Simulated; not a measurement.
## AlP (F-43m): in-plane stress against strain, fitted and tested on a withheld row

The database entry behind the starting cell differs from later determinations by our own check (0.1 to 0.3 % short, probably kX units), so it need not match the best structure at ambient conditions.

System: AlP (F-43m), 1 Al and 1 P in the cell. From the study “AlP (F-43m): modes against biaxial strain in the (111) plane”.

Method: DFT LDA, scalar-relativistic, plane waves, PAW; PAW set soft_1. Settings shared by all rows: cutoff 420 eV. The PAW files were made for PBE; the program adapts parts of them to the functional of the run, but their partial waves stay those of PBE, an approximation that was not tested in this session. Only the zone centre was solved, so an instability at another wavevector cannot show here.

Stress is positive in compression; energies are extrapolated to zero smearing, and E0 is that at rest; the axis is the normal of the plane; the edges not held and the atoms are relaxed in each cell.

The table, with one value held back:

```
strain (%)  in-plane stress (GPa)
        -4                   8.52
        -3                   6.24
        -2                   4.06
        -1                   1.98
         0                   0.00
         1                  -1.88
         2                  -3.65
         3                      ?
         4                  -6.86
```

**Question.** What in-plane stress should the row at strain = 3 % hold? Fit a suitable law to the other rows.

**Law.** Hooke's law makes the stress proportional to the strain at first, and higher-order elasticity bends the line, so a cubic is fitted; stress is positive in compression. In symbols, σ = c0 + c1 x + c2 x² + c3 x³, x in %, with in-plane stress in GPa.

**Fit.** Least squares on 8 rows gives c0 = -0.0019799, c1 = -1.9292, c2 = 0.051955 and c3 = 4.2398e-4.

```
strain (%)  computed     fit  computed − fit
        -4      8.52   8.519           0.001
        -3      6.24   6.242          -0.002
        -2      4.06   4.061          -0.001
        -1      1.98   1.979           0.001
         0      0.00  -0.002           0.002
         1     -1.88  -1.879          -0.001
         2     -3.65  -3.649          -0.001
         4     -6.86  -6.860           0.000
```

The slope at zero strain gives a biaxial modulus of −100 c1 = 193 GPa in the (111) plane.

**Prediction.** At strain = 3 % the law predicts -5.311 GPa. The computed value is -5.32 GPa, 0.009 below the prediction (0.2 % of it). The row lies between fitted rows, so this is an interpolation. The miss is 7.5 times the rms residual of the fit, 0.001.

Measured cost of this study's runs, whether or not they are used above (LDA, AlP, 2 atoms, cutoff 420 eV), all on 4 threads of Intel Xeon Platinum 8488C (Sapphire Rapids), shared host:

| run | k-mesh | runs | wall time |
| --- | --- | --- | --- |
| cell relaxation | 8×8×8 | 1 | 1.4 s |
| cell relaxation | 12×12×12 | 9 | 1.3 to 7.4 s each |
| DFPT phonons | 12×12×12 | 9 | 11 to 16 s each |

[Logs are printed without paths, hosts, clocks, repeated set-up lines and the standing remarks that a program may print on its own settings, such as how far it seeks lower states.]

[Hosts, paths, dates, database ids (printed as entryN), source tags and the programs' standing remarks are cut or masked in the printed files.]
